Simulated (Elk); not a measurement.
# Magnetic state of CmPd3 from several starts, part 2 of 2

Does CmPd3 prefer parallel or opposed moments, or none?

Elk 11.2.3 (patched build); PBE with U = 3.70 eV, J = 0.50 eV on Cm f; all-electron APW+lo, Dirac cores, scalar-relativistic bands.

So far. Step 2 (Run 1 (ferro +)): After 26 cycles the largest moment stands at 5.00 μB.

### 3. Run 2 (antiferro q=(1/2,1/2,1/2) +-)

Reversing part of the moments tests the sign of the couplings between them.

This order needs a doubled cell of 8 atoms. Its mesh is chosen so that both cells sample the same points.

Contents of elk.in:

```
tasks
  0

xctype
  20

rgkmax
  7.0

nempty
  8

swidth
  0.001

reducebf
  0.7

epsengy
  1e-05

maxscl
  150

lmaxi
  3

nxlo
  3

spinpol
  .true.

sppath
  './'

avec
  15.67338847765 0.00000000000 0.00000000000
  7.83669423882 7.83669423882 0.00000000000
  7.83669423882 0.00000000000 7.83669423882

atoms
  2
  'Cm.in'
  2
  0.0000000000 0.0000000000 0.0000000000   0.000000 0.000000 -0.750000
  0.5000000000 0.0000000000 0.0000000000   0.000000 0.000000 0.750000
  'Pd.in'
  6
  0.5000000000 0.5000000000 0.5000000000   0.000000 0.000000 0.000000
  0.0000000000 0.5000000000 0.5000000000   0.000000 0.000000 0.000000
  0.0000000000 0.0000000000 0.5000000000   0.000000 0.000000 0.000000
  0.5000000000 0.0000000000 0.5000000000   0.000000 0.000000 0.000000
  0.0000000000 0.5000000000 0.0000000000   0.000000 0.000000 0.000000
  0.5000000000 0.5000000000 0.0000000000   0.000000 0.000000 0.000000

ngridk
  3 6 6

dft+u
  1 1
  1 3 0.135972 0.018375
```

Run with:

```bash
> OMP_NUM_THREADS=4 elk
```

Numbers of over 12 decimals in the logs are rounded to 6 here.

Log:

```text
Warning(init1): few empty states an atom for a second variation :    8.000000000
 they are its basis, with spin, DFT+U, afieldc (12 by default), in Hartree-Fock and RDMFT; 30 and more for pressures
Warning(gndstate): forces or DFT+U at lmaxo under 8 : 6
  [figures from our tests cut]: type lmaxo 8 and lmaxapw 10

--- INFO.OUT ---
┌─────────────────────────┐
│ Elk code version 11.2.3 │
└─────────────────────────┘

All units are atomic (Hartree, Bohr, etc.)

┌─────────────────────────────────────────────────┐
│ Ground-state run starting from atomic densities │
└─────────────────────────────────────────────────┘

Lattice vectors :
   15.67338848       0.000000000       0.000000000
   7.836694239       7.836694239       0.000000000
   7.836694239       0.000000000       7.836694239

Species : 1 (Cm)
 parameters loaded from : Cm.in
 name : curium
 nuclear charge    :   -96.00000000
 electronic charge :    96.00000000
 atomic mass :    450253.4561
 muffin-tin radius :    2.941810521
 number of radial points in muffin-tin :   1593
 inner part over the whole radius :   0.9976442510E-02
 number on inner part of muffin-tin    :   1148
 approximate nuclear radius :   0.1109296213E-03
 number of mesh points to nuclear radius :    609
 atomic positions (lattice), magnetic fields (Cartesian) :
  1 :   0.00000000  0.00000000  0.00000000    0.00000000  0.00000000 -0.75000000
  2 :   0.50000000  0.00000000  0.00000000    0.00000000  0.00000000  0.75000000

Species : 2 (Pd)
 parameters loaded from : Pd.in
 name : palladium
 nuclear charge    :   -46.00000000
 electronic charge :    46.00000000
 atomic mass :    193991.7927
 muffin-tin radius :    2.549569118
 number of radial points in muffin-tin :    993
 inner part over the whole radius :   0.9841891132E-02
 number on inner part of muffin-tin    :    706
 approximate nuclear radius :   0.8586907259E-04
 number of mesh points to nuclear radius :    353
 atomic positions (lattice), magnetic fields (Cartesian) :
  1 :   0.50000000  0.50000000  0.50000000    0.00000000  0.00000000  0.00000000
  2 :   0.00000000  0.50000000  0.50000000    0.00000000  0.00000000  0.00000000
  3 :   0.00000000  0.00000000  0.50000000    0.00000000  0.00000000  0.00000000
  4 :   0.50000000  0.00000000  0.50000000    0.00000000  0.00000000  0.00000000
  5 :   0.00000000  0.50000000  0.00000000    0.00000000  0.00000000  0.00000000
  6 :   0.50000000  0.50000000  0.00000000    0.00000000  0.00000000  0.00000000

Total number of atoms per unit cell :    8
Total muffin-tin volume :    629.8103610
 ratio of muffin-tin to unit cell volume :   0.6543062942

Spin treatment :
 spin-polarised
 global magnetic field (Cartesian) :    0.000000000       0.000000000       0.000000000
 collinear magnetisation in z-direction

Number of Bravais lattice symmetries :   48
Number of crystal symmetries         :   96
Crystal has inversion symmetry
Real symmetric eigensolver will be used

k-point grid :      3     6     6
k-point offset :    0.000000000       0.000000000       0.000000000
k-point set is reduced with full crystal symmetry group
Total number of k-points :       10

Muffin-tin radius times maximum |G+k| :    7.000000000
 using average radius
Maximum |G+k| for APW functions       :    2.643874486
Maximum (1/2)|G+k|²                   :    3.495036149
Maximum |G| for potential and density :    12.00000000
Constant for pseudocharge density :    9
 order of it for each species :   16  16
 order of it for pair densities of each species (exact exchange by exxq0 0: 16) :   12   9
Radial integration step length :    1

G-vector grid sizes :     60    45    45
Number of G-vectors :    27989

Maximum angular momentum used for
 APW functions            :    8
 outer part of muffin-tin :    6
 inner part of muffin-tin :    3

Number of empty states         :     64
Total number of valence states :    274
Total number of core states    :    324

Third-order local-orbitals added for an l without core states : T
Total number of local-orbitals :    390

Exchange-correlation functional :     20     0     0
 Perdew-Burke-Ernzerhof, Phys. Rev. Lett. 77, 3865 (1996)
 gradient requirement :    1
 generalised gradient approximation (GGA)

DFT+U calculation
 fully localised limit (FLL)
 see Phys. Rev. B 52, R5467 (1995)
 species : 1 (Cm), l = 3, U =   0.13597200, J =   0.01837500

Smearing type :    3
 Fermi-Dirac
Smearing width :   0.1000000000E-02
Effective electronic temperature (K) :    315.7750248

Mixing type :    3
 Broyden mixing, J. Phys. A: Math. Gen. 17, L317 (1984)

Kohn-Sham potential initialised from atomic data

┌──────────────────────────────┐
│ Self-consistent loop started │
└──────────────────────────────┘

┌─────────────────┐
│ Loop number : 1 │
└─────────────────┘

Energies :
 Fermi                       :     0.179571
 sum of occupied eigenvalues :     -57872.981987117
 electron kinetic            :      110610.20074580
 core electron kinetic       :      109189.99846592
 Coulomb                     :     -201714.15106411
 Coulomb potential           :     -165751.13521614
 nuclear-nuclear             :     -8548.2321729634
 electron-nuclear            :     -220810.77475206
 Hartree                     :      27644.855860914
 Madelung                    :     -118838.58345604
 xc potential                :     -2731.6372254682
 xc effective B-field        :    -0.203226
 external B-field            :      0.000000
 exchange                    :     -1873.8170476455
 correlation                 :     -27.071965005914
 DFT+U                       :      1.060683
 electron entropic           :    -0.37579387151610E-02
 total energy                :     -93003.782405708
 (external B-field energy excluded from total)

Density of states at Fermi energy :    1227.229843
 (states/Hartree/unit cell)

Estimated indirect band gap :   0.5919566392E-04
 from k-point 10 to k-point 8
Estimated direct band gap   :   0.5523828694E-03
 at k-point 9

Charges :
 core                        :    324.0000000
 valence                     :    144.0000000
 interstitial                :    11.46528177
 muffin-tins (core leakage)
  species : 1 (Cm)
   atom 1                    :    99.22065914     (  0.5238736242E-04)
   atom 2                    :    99.22065914     (  0.5238736242E-04)
  species : 2 (Pd)
   atom 1                    :    43.01556666     ( -0.6834355482E-06)
   atom 2                    :    43.01556666     ( -0.6834355482E-06)
   atom 3                    :    43.01556666     ( -0.6834355482E-06)
   atom 4                    :    43.01556666     ( -0.6834355482E-06)
   atom 5                    :    43.01556666     ( -0.6834355482E-06)
   atom 6                    :    43.01556666     ( -0.6834355482E-06)
 total in muffin-tins        :    456.5347182
 total calculated charge     :    467.9947479
 total charge                :    468.0000000
 error                       :   0.5252133159E-02

Moments :
 interstitial                :   0.6932274160E-18
 muffin-tins
  species : 1 (Cm)
   atom 1                    :    3.242546504
   atom 2                    :   -3.242546504
  species : 2 (Pd)
   atom 1                    :   0.6840749328E-20
   atom 2                    :   0.6840749328E-20
   atom 3                    :   0.6840749328E-20
   atom 4                    :   0.6840749328E-20
   atom 5                    :   0.6840749328E-20
   atom 6                    :   0.6840749328E-20
 total in muffin-tins        :   0.4104449597E-19
 total moment                :   0.7342719120E-18

[... earlier loops left out ...]

┌──────────────────┐
│ Loop number : 27 │
└──────────────────┘

Energies :
 Fermi                       :     0.292717
 sum of occupied eigenvalues :     -57827.999494097
 electron kinetic            :      110619.74392661
 core electron kinetic       :      109193.83227170
 Coulomb                     :     -201732.50742855
 Coulomb potential           :     -165960.02084235
 nuclear-nuclear             :     -8548.2321729634
 electron-nuclear            :     -220643.59597786
 Hartree                     :      27459.320722278
 Madelung                    :     -118752.49700737
 xc potential                :     -2486.7036473325
 xc effective B-field        :     -1.018929
 external B-field            :      0.000000
 exchange                    :     -1876.4924992542
 correlation                 :     -26.936603477960
 DFT+U                       :     0.801130
 electron entropic           :    -0.40207024280750E-03
 total energy                :     -93015.391877073
 (external B-field energy excluded from total)

Density of states at Fermi energy :    118.0136438
 (states/Hartree/unit cell)

Estimated indirect band gap :   0.2151044716E-02
 from k-point 8 to k-point 6
Estimated direct band gap   :   0.2777810690E-02
 at k-point 6

Charges :
 core                        :    324.0000000
 valence                     :    144.0000000
 interstitial                :    9.124790636
 muffin-tins (core leakage)
  species : 1 (Cm)
   atom 1                    :    94.42116655     (  0.5096340098E-04)
   atom 2                    :    94.42116655     (  0.5096340098E-04)
  species : 2 (Pd)
   atom 1                    :    45.00547938     ( -0.6838696400E-06)
   atom 2                    :    45.00547938     ( -0.6838696400E-06)
   atom 3                    :    45.00547938     ( -0.6838696400E-06)
   atom 4                    :    45.00547938     ( -0.6838696400E-06)
   atom 5                    :    45.00547938     ( -0.6838696400E-06)
   atom 6                    :    45.00547938     ( -0.6838696400E-06)
 total in muffin-tins        :    458.8752094
 total calculated charge     :    467.9941103
 total charge                :    468.0000000
 error                       :   0.5889699116E-02

Moments :
 interstitial                :   0.1312777038E-17
 muffin-tins
  species : 1 (Cm)
   atom 1                    :    6.983826052
   atom 2                    :   -6.983826052
  species : 2 (Pd)
   atom 1                    :   0.2227427517E-19
   atom 2                    :   0.2227427517E-19
   atom 3                    :   0.2227427517E-19
   atom 4                    :   0.2227427517E-19
   atom 5                    :   0.2227427517E-19
   atom 6                    :   0.2227427517E-19
 total in muffin-tins        :   0.1336456510E-18
 total moment                :   0.1446422690E-17

┌──────────────────────────────┐
│ Self-consistent loop stopped │
└──────────────────────────────┘

Warning : forces or DFT+U at lmaxo under 8 : 6

Wrote STATE.OUT
```

Elapsed: 8.2 min, on 4 threads of Arm Neoverse V2, shared host; peak memory 1 GiB; 26 min of CPU time.

Spin moment in the muffin-tin sphere by atom:

```tsv
atom	spin moment in the muffin-tin sphere (μB)
Cm1	6.98
Cm2	-6.98
Pd3	0.00
Pd4	0.00
Pd5	0.00
Pd6	0.00
Pd7	0.00
Pd8	0.00
```

This step gave:

| Property | Result |
| --- | --- |
| density of states at the Fermi level | 4.337 states/eV/cell |
| moment between the spheres | 0 μB |
| magnetization | 0 μB |
| final state | antiferromagnetic |

It lies 1933 meV a seeded atom under the first start, and its largest moment is 6.98 μB against 5.00 μB.

### 4. Order 3, typed as no spin polarisation

A run without seeds gives the energy of the state without moments.

Contents of elk.in:

```
tasks
  0

xctype
  20

rgkmax
  7.0

nempty
  8

swidth
  0.001

epsengy
  1e-05

maxscl
  150

lmaxi
  3

nxlo
  3

sppath
  './'

avec
  7.83669423882 0.00000000000 0.00000000000
  0.00000000000 7.83669423882 0.00000000000
  0.00000000000 0.00000000000 7.83669423882

atoms
  2
  'Cm.in'
  1
  0.0000000000 0.0000000000 0.0000000000   0.000000 0.000000 0.000000
  'Pd.in'
  3
  0.0000000000 0.5000000000 0.5000000000   0.000000 0.000000 0.000000
  0.5000000000 0.0000000000 0.5000000000   0.000000 0.000000 0.000000
  0.5000000000 0.5000000000 0.0000000000   0.000000 0.000000 0.000000

ngridk
  6 6 6

dft+u
  1 1
  1 3 0.135972 0.018375
```

Run with:

```bash
> OMP_NUM_THREADS=4 elk
```

Log:

```text
Warning(init1): few empty states an atom for a second variation :    8.000000000
 they are its basis, with spin, DFT+U, afieldc (12 by default), in Hartree-Fock and RDMFT; 30 and more for pressures
Warning(gndstate): forces or DFT+U at lmaxo under 8 : 6
  [figures from our tests cut]: type lmaxo 8 and lmaxapw 10

--- INFO.OUT ---
┌─────────────────────────┐
│ Elk code version 11.2.3 │
└─────────────────────────┘

All units are atomic (Hartree, Bohr, etc.)

┌─────────────────────────────────────────────────┐
[...]
atom 1                    :    94.51602513     (  0.5282543312E-04)
  species : 2 (Pd)
   atom 1                    :    44.98874082     ( -0.6838734521E-06)
   atom 2                    :    44.98874082     ( -0.6838734521E-06)
   atom 3                    :    44.98874082     ( -0.6838734521E-06)
 total in muffin-tins        :    229.4822476
 total calculated charge     :    233.9974472
 total charge                :    234.0000000
 error                       :   0.2552799130E-02

┌──────────────────────────────┐
│ Self-consistent loop stopped │
└──────────────────────────────┘

Warning : forces or DFT+U at lmaxo under 8 : 6

Wrote STATE.OUT

[key lines of the parts left out:]
total energy                :     -46507.461718690
```

Run time: 91 s. Hardware: 4 threads; peak memory 0.38 GiB; 5.6 min of CPU time.

Numbers from this step:

```yaml
density_of_states_at_the_fermi_level: 8.872 states/eV/cell
final_state: non-magnetic (no spin polarisation)
```

It lies 4440 meV a seeded atom over the first start.

### 5. The states side by side

These are free energies at a smearing of 0.0272 eV, so its entropy term is in the differences. They are divided by the number of seeded atoms, so that cells of unlike size compare. Wavevectors q in the names are fractions of the reciprocal vectors of the first run's cell.

Orders:

```tsv
start	final state	typed order kept	energy over the lowest (meV a seeded atom)	largest sphere moment (μB)	net moment (μB a primitive cell)	DOS at the Fermi level (states/eV a primitive cell)	mesh matched	CPU time (s)
ferro +	ferromagnetic	yes	1933	4.996	5.136	3.656	yes	651
antiferro q=(1/2,1/2,1/2) +-	antiferromagnetic	yes	0	6.984	0	2.168	yes	1581
no spin polarisation	non-magnetic	-	6373	0	0	8.872	yes	333.5
```

### 6. What came out

* moments, largest by run: 5.00, 6.98, 0 μB
* spread of the energies: 6373 meV a seeded atom

What this shows: No order can be named lowest. Under a U these runs may have ended in unlike orbital states: their energies lie far apart for exchange between like ions, or the runs differ in kind. The occupations were not compared, so the differences can't be taken as exchange energies. Open f shells have many stationary orbital fillings, so the state need not be the lowest, and spin-only moments miss the orbital part. Spin–orbit coupling, which these energies lack, is strong in these shells and can change the state in kind.

[Logs and program files are shortened in this print: banners, set-up blocks, solver, clock and traceback lines can be left out without a mark of their own.]

[Logs are printed without paths, hosts, clocks, repeated set-up lines and the standing remarks that a program may print on its own settings, such as how far it seeks lower states.]

[Hosts, paths, dates, database ids (printed as entryN), source tags and the programs' standing remarks are cut or masked in the printed files.]

[Where a cell is said to come from a database of computed structures, the database is the Materials Project.]
